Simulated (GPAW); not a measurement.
**SiNi3: what the settings do to the optical spectrum**

How far do the settings move the optical read-outs of SiNi3? The cell comes from an older database entry, whose edges can differ from later determinations, mostly by under a per cent.

Method: DFT, PBE, plane-wave PAW (GPAW data sets), scalar-relativistic, RPA, optical limit, in GPAW 26.7.0.

Report form: the programs' logs are mostly left out.

The database entry behind the starting cell differs from later determinations by our own check (an axis about 0.9 % long against later determinations), so it need not match the best structure at ambient conditions.

### Step 1. The starting structure

It takes space group Pm-3m (No. 221, cubic). Conventional cell: a = 3.542 Å, b = 3.542 Å, c = 3.542 Å, α = 90.00°, β = 90.00°, γ = 90.00°. Nearest to Ni lie 8 Ni at 2.50 Å and 4 Si at 2.50 Å. Nearest to Si lie 12 Ni at 2.50 Å. Farther neighbours are not listed.

### Step 2. Ground state

First the ground state: is it a metal or has it a gap?

This step: DFT, PBE, plane-wave PAW (GPAW data sets), scalar-relativistic, ground state (GPAW 26.7.0).

gs.py

```python
from ase import Atoms
from ase.dft.bandgap import bandgap
from gpaw import GPAW, PW, FermiDirac

atoms = Atoms(['Ni', 'Ni', 'Ni', 'Si'],
              cell=[[3.54200000, 0.00000000, 0.00000000],
                    [0.00000000, 3.54200000, 0.00000000],
                    [0.00000000, 0.00000000, 3.54200000]],
              scaled_positions=[[0.50000000, 0.50000000, 0.00000000],
                                [0.50000000, 0.00000000, 0.50000000],
                                [0.00000000, 0.50000000, 0.50000000],
                                [0.00000000, 0.00000000, 0.00000000]],
              pbc=[True, True, True])
atoms.set_initial_magnetic_moments([1.0, 1.0, 1.0, 0.0])
atoms.calc = GPAW(mode=PW(500), xc='PBE', kpts={'size': (6, 6, 6), 'gamma': True},
                  occupations=FermiDirac(0.05), maxiter=150, txt='gs.txt')
print('energy (eV)', atoms.get_potential_energy())
print('Fermi level (eV)', atoms.calc.get_fermi_level())
print('valence electrons', atoms.calc.get_number_of_electrons())
print('gap (eV)', bandgap(atoms.calc, output=None)[0])
print('direct gap (eV)', bandgap(atoms.calc, direct=True, output=None)[0])
print('moments', atoms.get_magnetic_moments().round(3).tolist())
atoms.calc.write('gs.gpw')
```

Command:

```sh
$ OMP_NUM_THREADS=1 python gs.py
```

Run time: 39 s. Hardware: 1 thread of Arm Neoverse V1, shared host; peak memory 0.18 GiB.

Read-outs, printed or worked out from the files:

```
energy       : -29.02 eV
Fermi energy : 9.424 eV
electrons    : 52
```

There are states at the Fermi level within the smearing, so the occupations stay smeared and the carriers get a Drude term.

### Step 3. Bands for the response

The response needs many more empty bands than the density does.

This step: DFT, PBE, plane-wave PAW (GPAW data sets), scalar-relativistic, bands at fixed density (GPAW 26.7.0).

nscf.py

```python
from ase.dft.bandgap import bandgap
from gpaw import GPAW, FermiDirac

calc = GPAW('gs.gpw').fixed_density(kpts={'size': (10, 10, 10), 'gamma': True}, nbands=56, convergence={'bands': 50},
                                    occupations=FermiDirac(0.05), txt='nscf.txt')
print('gap (eV)', bandgap(calc, output=None)[0])
print('direct gap (eV)', bandgap(calc, direct=True, output=None)[0])
calc.write('full.gpw', mode='all')
```

Command:

```sh
$ OMP_NUM_THREADS=1 python nscf.py
```

Elapsed: 2.2 min, on 1 thread; peak memory 0.29 GiB.

### Step 4. Dielectric function, RPA

Transitions between filled and empty bands, summed over the zone, give the optical response, so mesh, band count and broadening shape it.

The induced potential is part of this response.

This step: DFT, PBE, plane-wave PAW (GPAW data sets), scalar-relativistic, RPA, optical limit (GPAW 26.7.0).

df.py

```python
from gpaw.response.df import DielectricFunction

df = DielectricFunction('full.gpw', frequencies={'type': 'nonlinear', 'domega0': 0.03, 'omega2': 8},
                        ecut=50,
                        eta=0.05,
                        nbands=50,
                        rate=0.03,
                        txt='df.txt')
for direction in ['x']:
    df.get_dielectric_function(xc='RPA', direction=direction, filename=f'df_{direction}.csv')
```

Command:

```sh
$ OMP_NUM_THREADS=1 python df.py
```

Run time: 31 s. Hardware: 1 thread; peak memory 0.26 GiB.

The Im ε, E ∥ x has structure finer than the step of the table below, so its rows give means over 0.5 eV, whole bins alone (the curve runs from 0.305 to 15.0 eV). Peaks (eV: height): 1.04: 89.6, 1.38: 65.7.

Sum at mesh points, not converged in k. The Im ε, E ∥ x by photon energy; means over each step:

```csv
photon energy (eV),"Im ε, E ∥ x"
1.0,58.6
1.5,50.6
2.0,22.2
2.5,12.3
3.0,8.23
3.5,6.82
4.0,7.57
4.5,9.49
5.0,8.82
5.5,9.01
6.0,8.51
6.5,6.49
7.0,5.89
7.5,4.90
8.0,4.70
8.5,4.23
9.0,4.27
9.5,3.90
10.0,3.34
10.5,2.76
11.0,2.22
11.5,1.79
12.0,1.51
12.5,1.66
13.0,1.74
13.5,1.53
14.0,1.22
14.5,1.12
```

### Step 5. Local-field cutoff, 15 eV

Local fields come from the short-wavelength part of the response; the cutoff sets how many plane waves describe it.

Changes to df.py since step 4:

```diff
@@ -3,3 +3,3 @@
 df = DielectricFunction('full.gpw', frequencies={'type': 'nonlinear', 'domega0': 0.03, 'omega2': 8},
-                        ecut=50,
+                        ecut=15,
                         eta=0.05,
```

Command:

```sh
$ OMP_NUM_THREADS=1 python df.py
```

Run time: 30 s. Hardware: 1 thread; peak memory 0.24 GiB.

The local-field cutoff is low, so local fields may not be converged.

The Im ε has structure finer than the step of the table below, so its rows give means over 0.5 eV, whole bins alone (the curve runs from 0.305 to 15.0 eV). Peaks (eV: height): base run 1.04: 89.6, 1.38: 65.7; local-field cutoff, 15 eV 1.04: 89.6, 1.38: 65.6.

The runs together. Im ε against photon energy; means over each step:

```csv
photon energy (eV),base run,"local-field cutoff, 15 eV"
1.0,58.6,58.6
1.5,50.6,50.5
2.0,22.2,22.2
2.5,12.3,12.3
3.0,8.23,8.23
3.5,6.82,6.84
4.0,7.57,7.59
4.5,9.49,9.62
5.0,8.82,8.97
5.5,9.01,9.05
6.0,8.51,8.49
6.5,6.49,6.46
7.0,5.89,5.87
7.5,4.90,4.89
8.0,4.70,4.70
8.5,4.23,4.20
9.0,4.27,4.26
9.5,3.90,3.87
10.0,3.34,3.32
10.5,2.76,2.75
11.0,2.22,2.21
11.5,1.79,1.78
12.0,1.51,1.51
12.5,1.66,1.66
13.0,1.74,1.73
13.5,1.53,1.53
14.0,1.22,1.21
14.5,1.12,1.13
```

### Step 6. Fewer bands

The geometry of step 4 again, with the band count changed.

How many empty bands does the window need?

Changes to df.py since step 5:

```diff
@@ -3,5 +3,5 @@
 df = DielectricFunction('full.gpw', frequencies={'type': 'nonlinear', 'domega0': 0.03, 'omega2': 8},
-                        ecut=15,
+                        ecut=50,
                         eta=0.05,
-                        nbands=50,
+                        nbands=34,
                         rate=0.03,
```

Command:

```sh
$ OMP_NUM_THREADS=1 python df.py
```

Run time: 19 s. Hardware: 1 thread; peak memory 0.26 GiB.

The runs together. The Im ε by photon energy; read off at these points:

```csv
photon energy (eV),base run,fewer bands
0.50,24.8,24.8
1.00,71.3,71.1
1.38,65.3,65.1
1.50,53.0,52.9
2.00,22.6,22.6
2.50,11.3,11.3
3.00,7.57,7.57
3.50,6.33,6.31
4.00,8.09,8.06
4.50,7.86,7.86
5.00,9.30,9.38
5.50,8.28,8.30
6.00,7.72,7.76
6.50,6.25,6.27
7.00,6.57,6.60
7.50,5.51,5.53
8.00,4.18,4.17
8.50,4.33,4.29
9.00,4.63,4.60
9.50,3.82,3.81
10.00,3.48,3.46
10.50,2.88,2.86
11.00,2.02,1.96
11.50,1.72,1.55
12.00,1.51,1.19
12.50,1.65,-
13.00,1.98,-
13.50,1.47,-
14.00,1.17,-
14.50,1.13,-
```

The most distinct maxima of the Im ε (base run) lie at 1.04 and 1.38 eV, the highest at 1.04 eV.

### Step 7. Another setting tried

In this try the input is made faulty on purpose, to show what that does.

Changes to df.py since step 6:

```diff
@@ -4,4 +4,4 @@
                         ecut=50,
-                        eta=0.05,
-                        nbands=34,
+                        eta=2.0,
+                        nbands=50,
                         rate=0.03,
```

Command:

```sh
$ OMP_NUM_THREADS=1 python df.py
```

Wall time 31 s (1 thread); peak memory 0.26 GiB.

The run finished. A setting was moved off its sound value on purpose, so it serves as a test and not as the result.

The fault put into the input: a broadening of electronvolts.

The base run's input doesn't have this fault.

The Im ε has structure finer than the step of the table below, so its rows give means over 0.5 eV, whole bins alone (the curve runs from 0.305 to 15.0 eV). Peaks (eV: height): sound run 1.04: 89.6, 1.38: 65.7; this run 1.99: 9.81.

The runs together. The Im ε by photon energy; means over each step:

```csv
photon energy (eV),sound run,this run
1.0,58.6,7.53
1.5,50.6,9.28
2.0,22.2,9.78
2.5,12.3,9.42
3.0,8.23,8.73
3.5,6.82,8.04
4.0,7.57,7.48
4.5,9.49,7.03
5.0,8.82,6.66
5.5,9.01,6.29
6.0,8.51,5.91
6.5,6.49,5.51
7.0,5.89,5.11
7.5,4.90,4.72
8.0,4.70,4.36
8.5,4.23,4.02
9.0,4.27,3.71
9.5,3.90,3.41
10.0,3.34,3.11
10.5,2.76,2.83
11.0,2.22,2.57
11.5,1.79,2.33
12.0,1.51,2.12
12.5,1.66,1.95
13.0,1.74,1.79
13.5,1.53,1.64
14.0,1.22,1.51
14.5,1.12,1.39
```

### Step 8. Broadening, 0.3 eV

The broadening is typed; it stands in for lifetimes and for the finite mesh, and it sets peak heights.

Changes to df.py since step 7:

```diff
@@ -4,3 +4,3 @@
                         ecut=50,
-                        eta=2.0,
+                        eta=0.3,
                         nbands=50,
```

Command:

```sh
$ OMP_NUM_THREADS=1 python df.py
```

Run time: 31 s. Hardware: 1 thread; peak memory 0.26 GiB.

The Im ε has structure finer than the step of the table below, so its rows give means over 0.5 eV, whole bins alone (the curve runs from 0.305 to 15.0 eV). Peaks (eV: height): base run 1.04: 89.6, 1.38: 65.7; broadening, 0.3 eV 1.14: 44.0.

The runs together. Table of Im ε by photon energy; means over each step:

```csv
photon energy (eV),base run,"broadening, 0.3 eV"
1.0,58.6,40.0
1.5,50.6,38.4
2.0,22.2,23.1
2.5,12.3,14.0
3.0,8.23,9.71
3.5,6.82,8.00
4.0,7.57,8.09
4.5,9.49,8.67
5.0,8.82,8.65
5.5,9.01,8.44
6.0,8.51,7.80
6.5,6.49,6.60
7.0,5.89,5.82
7.5,4.90,5.13
8.0,4.70,4.69
8.5,4.23,4.29
9.0,4.27,4.11
9.5,3.90,3.78
10.0,3.34,3.30
10.5,2.76,2.80
11.0,2.22,2.33
11.5,1.79,1.94
12.0,1.51,1.71
12.5,1.66,1.70
13.0,1.74,1.68
13.5,1.53,1.51
14.0,1.22,1.30
14.5,1.12,1.18
```

### Step 9. Coarser mesh, 6×6×6

A change of the response mesh tests the sum over the zone.

This step: DFT, PBE, plane-wave PAW (GPAW data sets), scalar-relativistic, bands at fixed density (GPAW 26.7.0).

Changes to nscf.py since step 3:

```diff
@@ -3,3 +3,3 @@
 
-calc = GPAW('gs.gpw').fixed_density(kpts={'size': (10, 10, 10), 'gamma': True}, nbands=56, convergence={'bands': 50},
+calc = GPAW('gs.gpw').fixed_density(kpts={'size': (6, 6, 6), 'gamma': True}, nbands=56, convergence={'bands': 50},
                                     occupations=FermiDirac(0.05), txt='nscf.txt')
```

Command:

```sh
$ OMP_NUM_THREADS=1 python nscf.py
```

Run time: 49 s. Hardware: 1 thread; peak memory 0.21 GiB.

### Step 10. Dielectric function on the coarser mesh, 6×6×6

The spectrum is a sum over the zone, so the mesh is the first thing to converge.

This step: DFT, PBE, plane-wave PAW (GPAW data sets), scalar-relativistic, RPA, optical limit (GPAW 26.7.0).

Changes to df.py since step 8:

```diff
@@ -4,3 +4,3 @@
                         ecut=50,
-                        eta=0.3,
+                        eta=0.05,
                         nbands=50,
```

Command:

```sh
$ OMP_NUM_THREADS=1 python df.py
```

Wall time 13 s (1 thread); peak memory 0.25 GiB.

The sum runs over mesh points 0.30 Å⁻¹ apart with no interpolation, so peaks are partly noise of the mesh, and the Drude plasma energy, a sum over the Fermi surface, isn't converged.

The Im ε has structure finer than the step of the table below, so its rows give means over 0.5 eV, whole bins alone (the curve runs from 0.305 to 15.0 eV). Peaks (eV: height): base run 1.04: 89.6, 1.38: 65.7; dielectric function on the coarser mesh, 6×6×6 0.72: 91.8, 1.14: 112, 1.84: 46.2.

The runs together. Table of Im ε by photon energy; means over each step:

```csv
photon energy (eV),base run,"dielectric function on the coarser mesh, 6×6×6"
1.0,58.6,58.9
1.5,50.6,40.0
2.0,22.2,28.7
2.5,12.3,10.8
3.0,8.23,8.23
3.5,6.82,6.72
4.0,7.57,8.05
4.5,9.49,9.45
5.0,8.82,7.81
5.5,9.01,9.37
6.0,8.51,8.57
6.5,6.49,7.20
7.0,5.89,5.93
7.5,4.90,4.19
8.0,4.70,4.43
8.5,4.23,3.90
9.0,4.27,5.26
9.5,3.90,4.59
10.0,3.34,2.86
10.5,2.76,1.98
11.0,2.22,2.03
11.5,1.79,2.04
12.0,1.51,1.66
12.5,1.66,2.12
13.0,1.74,1.58
13.5,1.53,1.41
14.0,1.22,1.31
14.5,1.12,1.04
```

### Step 11. What came out

**Reading.** The carriers' damping of 0.03 eV is typed, not computed; it shapes the response at the lowest energies. The magnetic state comes from one start and need not be the lowest. In this version of GPAW the matrix elements of the optical limit are incomplete, which can lower ε − 1 by up to a tenth where first-row anions or d states rule, and shift it by more in d metals. GPAW's carrier term has the form −ωp²/(ω + i·rate)², which damps like twice the rate and fails at low energy, so the curves leave the lowest energies out. In the base run the sum runs over mesh points 0.18 Å⁻¹ apart with no interpolation, so peaks are partly noise of the mesh, and the Drude plasma energy, a sum over the Fermi surface, isn't converged.

[Machine, clock and banner lines and Python warnings are left out of the logs.]

[Logs are printed without paths, hosts, clocks, repeated set-up lines and the standing remarks that a program may print on its own settings, such as how far it seeks lower states.]

[Hosts, paths, dates, database ids (printed as entryN), source tags and the programs' standing remarks are cut or masked in the printed files.]
